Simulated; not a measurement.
# Cost against accuracy in the optics of MoS2

Aim: to see which settings the spectrum of MoS2 depends on, and what each costs.

Calculated with an electronic-structure code; DFT, PBE, plane-wave PAW, default files, scalar-relativistic, independent-particle optical response without local fields.

## (1) The structure

The cell holds 3 atoms: 1 Mo and 2 S. Cell: a = 3.160 Å, b = 3.160 Å, c = 29.962 Å, α = 90.0°, β = 90.0°, γ = 60.0°. It derives from MoS2. One layer cut from layered MoS2. Vacuum lies along c. The height across the vacuum is the one that the program set for its solve, not the one typed.

Structure file:

```cif
data_structure
_symmetry_space_group_name_H-M 'P 1'
_symmetry_Int_Tables_number 1
_cell_length_a 3.1600
_cell_length_b 3.1600
_cell_length_c 29.9623
_cell_angle_alpha 90.000
_cell_angle_beta 90.000
_cell_angle_gamma 60.000
_cell_volume 259.11
loop_
_atom_site_label
_atom_site_type_symbol
_atom_site_fract_x
_atom_site_fract_y
_atom_site_fract_z
_atom_site_occupancy
Mo1 Mo 0.66667 0.66667 0.31852 1
S2 S 0.00000 0.00000 0.26700 1
S3 S 0.00000 0.00000 0.36984 1
```

## (2) Relaxation

Spectra hang on bond lengths, so the cell is first brought to its minimum.

This step: DFT, PBE, plane-wave PAW, default files, scalar-relativistic, relaxation.

input.yaml reads:

```yaml
crystal:
  lattice:
    - [3.16, 0.0, 0.0]
    - [1.58, 2.73664028, 0.0]
    - [0.0, 0.0, 19.08115]
  atoms:
    - { symbol: Mo, position: [0.66666667, 0.66666667, 0.50016115] }
    - { symbol: S, position: [0.0, 0.0, 0.41926194] }
    - { symbol: S, position: [0.0, 0.0, 0.58073806] }
  periodic: [true, true, false]
kpoints:
  mp_grid: { grid: [10, 10, 1] }
scf:
  occupations: { method: fermi_dirac, width: 0.05 }
hamiltonian:
  xc: pbe
  pseudopotentials: { kind: paw }
output:
  forces: true
  stress: true
relax:
  f_tol: 0.02
  max_steps: 50
  cell: {}
```

Launch:

```bash
> dft run input.yaml --threads 4 --pin off --max-ram 8192MiB --backend cpu --events-out ev --progress --plain --runs-dir out
```

Numbers of over 12 decimals in the logs are rounded to 6 here.

Output:

```text
[...]
cell:  # Å, volume = 263.1823 Å³
    - [3.184751, 1.8319246196097296e-18, 0]
    - [1.592375, 2.758075, 0]
    - [0, 0, 29.962300134276]
  atoms:
    - { symbol: Mo, position: [0.666667, 0.666667, 0.318453] }
    - { symbol: S, position: [-4.9343245492941374e-17, -4.9343245492941355e-17, 0.266298] }
    - { symbol: S, position: [-4.9343245492941374e-17, -4.9343245492941355e-17, 0.370610] }
[key lines of the parts left out:]
SCF converged after 8 iterations
Free energy (F): -6762.816055 eV
Fermi energy:    -5.065451 eV
P = ½ c Tr σ = -0.0059 N/m
```

The job ended after 7.3 s (4 threads of Intel Xeon Platinum 8559C (Emerald Rapids), shared host; peak memory 0.56 GiB).

With the open boundary the program solves in a cell lengthened to 30.0 Å along the normal; volumes below are of that cell.

Relaxation path:

```tsv
step	energy less that of the first step (eV)	largest force component (eV/Å)	volume (Å³)
1	0.0000	0.6403	259.11
2	-0.0215	0.1577	261.96
3	-0.0231	0.0140	263.82
4	-0.0232	0.0013	263.18
5*	-0.0233	0.0013	263.18
```

Relaxation steps marked * repeat the geometry before them on a plane-wave basis chosen anew for their cell, so energy and pressure can jump there.

Forces are held to the 6 operations that the run works with; a distortion that breaks them can't arise in this run.

```tsv
cell as run	before	after	change
a (Å)	3.160	3.185	+0.8 %
b (Å)	3.160	3.185	+0.8 %
```

The atoms that moved most (Å, along periodic axes as changes of fractional coordinates times the final cell, across vacuum about the mean position):

```tsv
atom	dx	dy	dz	length
S3	0.000	0.000	0.023	0.023
S2	0.000	0.000	-0.021	0.021
```

The relaxed structure:

```cif
data_structure
_symmetry_space_group_name_H-M 'P 1'
_symmetry_Int_Tables_number 1
_cell_length_a 3.1848
_cell_length_b 3.1848
_cell_length_c 29.9623
_cell_angle_alpha 90.000
_cell_angle_beta 90.000
_cell_angle_gamma 60.000
_cell_volume 263.18
loop_
_atom_site_label
_atom_site_type_symbol
_atom_site_fract_x
_atom_site_fract_y
_atom_site_fract_z
_atom_site_occupancy
Mo1 Mo 0.66667 0.66667 0.31845 1
S2 S 0.00000 0.00000 0.26630 1
S3 S 0.00000 0.00000 0.37061 1
```

The relaxation ends with a largest force component of 0.0013 eV/Å.

## (3) Spectrum

The spectrum is a sum over vertical transitions between filled and empty bands at the fixed density, so many empty bands are needed.

This step: DFT, PBE, plane-wave PAW, default files, scalar-relativistic, independent-particle optical response without local fields.

input.yaml reads:

```yaml
crystal:
  lattice:
    - [3.1847507674, 0.0, 0.0]
    - [1.5923753837, 2.7580750693, 0.0]
    - [0.0, 0.0, 18.13]
  atoms:
    - { symbol: Mo, position: [0.6666666667, 0.6666666667, 0.4999990381] }
    - { symbol: S, position: [0.0, 0.0, 0.4138054324] }
    - { symbol: S, position: [0.0, 0.0, 0.5861945676] }
kpoints:
  mp_grid: { grid: [10, 10, 1] }
scf:
  occupations: { method: fixed }
hamiltonian:
  xc: pbe
  pseudopotentials: { kind: paw }
output:
  optics:
    e_range: [0, 12]
    de: 0.05
    sigma: 0.1
    nscf_kmesh: { grid: [18, 18, 1] }
    bands: { spectra_wanted_up_to: 12 }
```

Output:

```text
[...]
Crystal: 3 atoms, lattice volume = 159.250 Å³
Basis set: ecut = 420 eV, 3121 PW (Γ)
Bands: 17, of which v1, the nominal top of the filled ones, is band 13 counted from 1 (12 counted from 0)
[...]
k-points: 14 of 100 (time reversal used)
[...]
SCF 1 converged in 9 iterations: F = -6762.816222 eV  dr2 = 3.70e-12
[...]
SCF converged after 9 iterations
Free energy (F): -6762.816222 eV
[...]
Fermi energy:    -0.497102 eV
[...]
(head of the table of spectra)
# eps_inf(xx yy zz) = 6.084312 6.084312 3.510320
# eps_inf_bands = all
# eps_inf_summed_bands(xx yy zz) = 6.056119 6.056119 3.483773
# eps_inf_completed(xx yy zz) = 6.084312 6.084312 3.510320
# k_sum = mesh_cells
# eps2_relative_error = 0.0008
# eps_inf_relative_error = 0.0039
# f_sum_n_eff(xx yy zz) = 19.218231 19.218231 19.416773 of n_electrons = 26.000000
# f_sum_n_eff_momentum_only(xx yy zz) = 20.675427 20.675427 20.838473
# n_bands = 38
# n_bands_set_by = photon_energy
# valid_up_to_ev = 15.150904
# evaluated_top_ev = 80.750000
# all_electron_strengths = true
# band_completion = completed
# lanczos_steps = 8
# wanted_up_to_ev = 12.000000
# change_inside_cells = 0.0007 (estimated)
```

Elapsed: 15 s, on 4 threads; peak memory 0.94 GiB.

Numbers from this step:

- static polarisability along x: 7.335 Å
- onset (0.5 % absorbance, or the direct gap if higher): 1.675 eV
- strongest absorbance peak: 2.850 eV
- peak absorbance: 29.41 %
- least direct gap on the mesh: 1.675 eV
- bands summed: 38
- spectra valid up to: 15.15 eV
- program's estimate of the k-sum error in Im epsilon: 0.08 %
- electrons in the f-sum: 19.22

Absorbance of the free sheet, E ∥ x or y against photon energy; read off at these points:

```tsv
photon energy (eV)	absorbance of the free sheet, E ∥ x or y (%)
1.250	0
1.500	0.0283
1.750	3.93
2.000	4.56
2.250	4.99
2.500	10.7
2.750	25.9
2.850	29.4
3.000	19.9
3.250	11.0
3.500	16.1
3.600	16.9
3.750	15.3
4.000	13.7
4.250	17.6
4.350	18.9
4.500	16.6
4.750	14.6
5.000	15.2
5.150	17.2
5.250	14.9
5.500	11.2
5.750	15.0
6.000	15.1
6.250	16.3
6.500	9.64
6.750	9.79
7.000	10.1
7.250	7.18
7.500	8.70
7.750	8.91
8.000	3.85
8.250	4.38
8.500	4.00
8.750	5.62
9.000	8.79
9.250	8.57
9.500	9.73
9.750	9.01
10.000	10.6
10.250	16.3
10.500	16.7
10.750	18.6
11.000	16.0
11.250	13.9
11.500	12.1
11.750	10.9
12.000	12.9
```

The most distinct maxima of the absorbance of the free sheet, E ∥ x or y lie at 2.85, 4.35, 6.25, 7.70 and 10.75 eV, the highest at 2.85 eV. 

## (4) Functional r2SCAN

r2SCAN is a meta-GGA; through the kinetic-energy density it tends to open gaps somewhat over a GGA.

This step: DFT, r2SCAN, plane-wave PAW, default files, scalar-relativistic, independent-particle optical response without local fields.

Edit input.yaml of step 3 so:

```diff
@@ -14,3 +14,3 @@
 hamiltonian:
-  xc: pbe
+  xc: r2scan
   pseudopotentials: { kind: paw }
```

Output:

```text
[...]
Crystal: 3 atoms, lattice volume = 159.250 Å³
Basis set: ecut = 500 eV, 4057 PW (Γ), exchange–correlation on 96×96×540 points (64 copies of the dense FFT grid, shifted against one another)
Bands: 17, of which v1, the nominal top of the filled ones, is band 13 counted from 1 (12 counted from 0)
[...]
k-points: 14 of 100 (time reversal used)
[...]
SCF 1 converged in 11 iterations: F = -6782.118583 eV  dr2 = 1.58e-12
[...]
SCF converged after 11 iterations
Free energy (F): -6782.118583 eV
[...]
Fermi energy:    -0.664434 eV
[...]
(head of the table of spectra)
# eps_inf(xx yy zz) = 5.684522 5.684522 3.320285
# eps_inf_bands = all
# eps_inf_summed_bands(xx yy zz) = 5.655877 5.655877 3.292816
# eps_inf_completed(xx yy zz) = 5.684522 5.684522 3.320285
# k_sum = mesh_cells
# eps2_relative_error = 0.0008
# eps_inf_relative_error = 0.0039
# f_sum_n_eff(xx yy zz) = 20.052418 20.052418 20.248582 of n_electrons = 26.000000
# f_sum_n_eff_momentum_only(xx yy zz) = 19.529124 19.529124 19.688585
# n_bands = 37
# n_bands_set_by = photon_energy
# valid_up_to_ev = 15.508101
# evaluated_top_ev = 83.000000
# all_electron_strengths = true
# band_completion = completed
# lanczos_steps = 10
# wanted_up_to_ev = 12.000000
# change_inside_cells = 0.0011 (estimated)
```

Run time: 33 s. Hardware: 4 threads; peak memory 1.3 GiB.

Numbers from this step:

* static polarisability along x: 6.759 Å
* onset (0.5 % absorbance, or the direct gap if higher): 1.779 eV
* strongest absorbance peak: 3.025 eV
* peak absorbance: 30.81 %
* least direct gap on the mesh: 1.779 eV
* bands summed: 37
* spectra valid up to: 15.51 eV
* electrons in the f-sum: 20.05

The absorbance of the free sheet has structure finer than the step of the table below, so its rows give means over 0.5 eV, whole bins alone (the curve runs from 0 to 12 eV). Peaks (eV: height): base run 2.85: 29.4, 4.35: 18.9, 6.25: 16.3, 7.70: 9.85, 10.75: 18.6; functional r2SCAN 3.00: 30.5, 4.65: 18.7, 6.55: 16.3, 11.45: 17.8.

The runs together. The absorbance of the free sheet by photon energy; means over each step:

```tsv
photon energy (eV)	base run (%)	functional r2SCAN (%)
1.0	0	0
1.5	0.740	0.159
2.0	4.58	4.22
2.5	13.1	7.44
3.0	19.8	24.1
3.5	14.9	9.78
4.0	15.0	15.8
4.5	16.7	16.5
5.0	15.5	15.1
5.5	12.6	14.8
6.0	14.8	13.4
6.5	11.2	14.9
7.0	8.80	8.77
7.5	9.03	8.70
8.0	4.74	9.00
8.5	4.38	4.15
9.0	8.16	3.50
9.5	9.25	6.51
10.0	11.7	9.77
10.5	17.1	10.4
11.0	16.1	16.0
11.5	12.4	17.4
```

The static polarisability goes from 7.34 to 6.76 Å, the least direct gap goes from 1.68 to 1.78 eV, the onset goes from 1.68 to 1.78 eV and the strongest peak goes from 2.85 to 3.02 eV, at 2.2 times the base run's time.

## (5) Scissors of 0.5 eV

A scissors shift moves all empty bands up rigidly, as a cheap stand-in for the quasiparticle correction.

This step: DFT, PBE, plane-wave PAW, default files, scalar-relativistic, independent-particle optical response without local fields.

Edit input.yaml of step 4 so:

```diff
@@ -14,3 +14,3 @@
 hamiltonian:
-  xc: r2scan
+  xc: pbe
   pseudopotentials: { kind: paw }
@@ -21,2 +21,3 @@
     sigma: 0.1
+    scissors: 0.5
     nscf_kmesh: { grid: [18, 18, 1] }
```

Output:

```text
[...]
Crystal: 3 atoms, lattice volume = 159.250 Å³
Basis set: ecut = 420 eV, 3121 PW (Γ)
Bands: 17, of which v1, the nominal top of the filled ones, is band 13 counted from 1 (12 counted from 0)
[...]
k-points: 14 of 100 (time reversal used)
[...]
SCF 1 converged in 9 iterations: F = -6762.816222 eV  dr2 = 3.70e-12
[...]
SCF converged after 9 iterations
Free energy (F): -6762.816222 eV
[...]
Fermi energy:    -0.497102 eV
[...]
(head of the table of spectra)
# eps_inf(xx yy zz) = 5.451170 5.451170 3.325088
# eps_inf_bands = all
# eps_inf_summed_bands(xx yy zz) = 5.421801 5.421801 3.297096
# eps_inf_completed(xx yy zz) = 5.451170 5.451170 3.325088
# k_sum = mesh_cells
# eps2_relative_error = 0.0008
# eps_inf_relative_error = 0.0039
# f_sum_n_eff(xx yy zz) = 19.140297 19.140297 19.321743 of n_electrons = 26.000000
# f_sum_n_eff_momentum_only(xx yy zz) = 20.564825 20.564825 20.734145
# n_bands = 37
# n_bands_set_by = photon_energy
# valid_up_to_ev = 15.419666
# evaluated_top_ev = 80.650000
# all_electron_strengths = true
# band_completion = completed
# lanczos_steps = 9
# wanted_up_to_ev = 12.000000
# change_inside_cells = 0.0009 (estimated)
```

Elapsed: 15 s, on 4 threads; peak memory 0.94 GiB; 48 s of CPU time.

This step gave:

- static polarisability along x: 6.422 Å
- onset (0.5 % absorbance, or the direct gap if higher): 2.175 eV
- strongest absorbance peak: 3.349 eV
- peak absorbance: 32.49 %
- least direct gap on the mesh: 2.175 eV
- spectra valid up to: 15.42 eV
- electrons in the f-sum: 19.14

The runs together. Absorbance of the free sheet against photon energy; read off at these points:

```tsv
photon energy (eV)	base run (%)	scissors of 0.5 eV (%)
1.250	0	0
1.500	0.0283	0
1.750	3.93	0
2.000	4.56	0.0378
2.250	4.99	4.98
2.500	10.7	5.62
2.750	25.9	6.02
2.850	29.4	6.50
3.000	19.9	12.4
3.250	11.0	28.9
3.350	12.7	32.5
3.500	16.1	22.4
3.600	16.9	14.3
3.750	15.3	12.5
4.000	13.7	17.9
4.250	17.6	16.9
4.350	18.9	16.4
4.500	16.6	15.2
4.750	14.6	19.2
4.850	14.6	20.5
5.000	15.2	18.1
5.150	17.2	16.3
5.250	14.9	15.9
5.500	11.2	16.5
5.750	15.0	16.0
6.000	15.1	12.1
6.250	16.3	16.0
6.500	9.64	16.1
6.750	9.79	17.3
7.000	10.1	10.3
7.250	7.18	10.4
7.500	8.70	10.8
7.750	8.91	7.64
8.000	3.85	9.22
8.250	4.38	9.43
8.500	4.00	4.08
8.750	5.62	4.63
9.000	8.79	4.22
9.250	8.57	5.92
9.500	9.73	9.24
9.750	9.01	8.99
10.000	10.6	10.2
10.250	16.3	9.43
10.500	16.7	11.0
10.750	18.6	16.9
11.000	16.0	17.4
11.250	13.9	19.3
11.500	12.1	16.6
11.750	10.9	14.4
12.000	12.9	12.6
```

The static polarisability goes from 7.34 to 6.42 Å, the least direct gap goes from 1.68 to 2.18 eV, the onset goes from 1.68 to 2.18 eV and the strongest peak goes from 2.85 to 3.35 eV, at about the same cost.

## (6) A changed input

In this try the input is made faulty on purpose, to show what that does.

Edit input.yaml of step 5 so:

```diff
@@ -13,2 +13,3 @@
   occupations: { method: fixed }
+  max_iter: 60
 hamiltonian:
@@ -18,6 +19,5 @@
   optics:
-    e_range: [0, 12]
+    e_range: [-5, 10]
     de: 0.05
     sigma: 0.1
-    scissors: 0.5
     nscf_kmesh: { grid: [18, 18, 1] }
```

Output:

```text
Error: invalid value for `output.optics.e_range`: [-5, 10] eV must have 0 ≤ e_min (photon energies)
```

It took 0.11 s on 4 threads; peak memory 0.097 GiB.

The run ended with an error.

The program's message: “Error: invalid value for `output.optics.e_range`: [-5, 10] eV must have 0 ≤ e_min (photon energies)”

The change that led to it: output.optics.e_range = [-5, 10].

The base run's input doesn't have this fault.

(Continued in part 2 of 2.)

[Logs are printed without paths, hosts, clocks, repeated set-up lines and the standing remarks that a program may print on its own settings, such as how far it seeks lower states.]

[Hosts, paths, dates, database ids (printed as entryN), source tags and the programs' standing remarks are cut or masked in the printed files.]
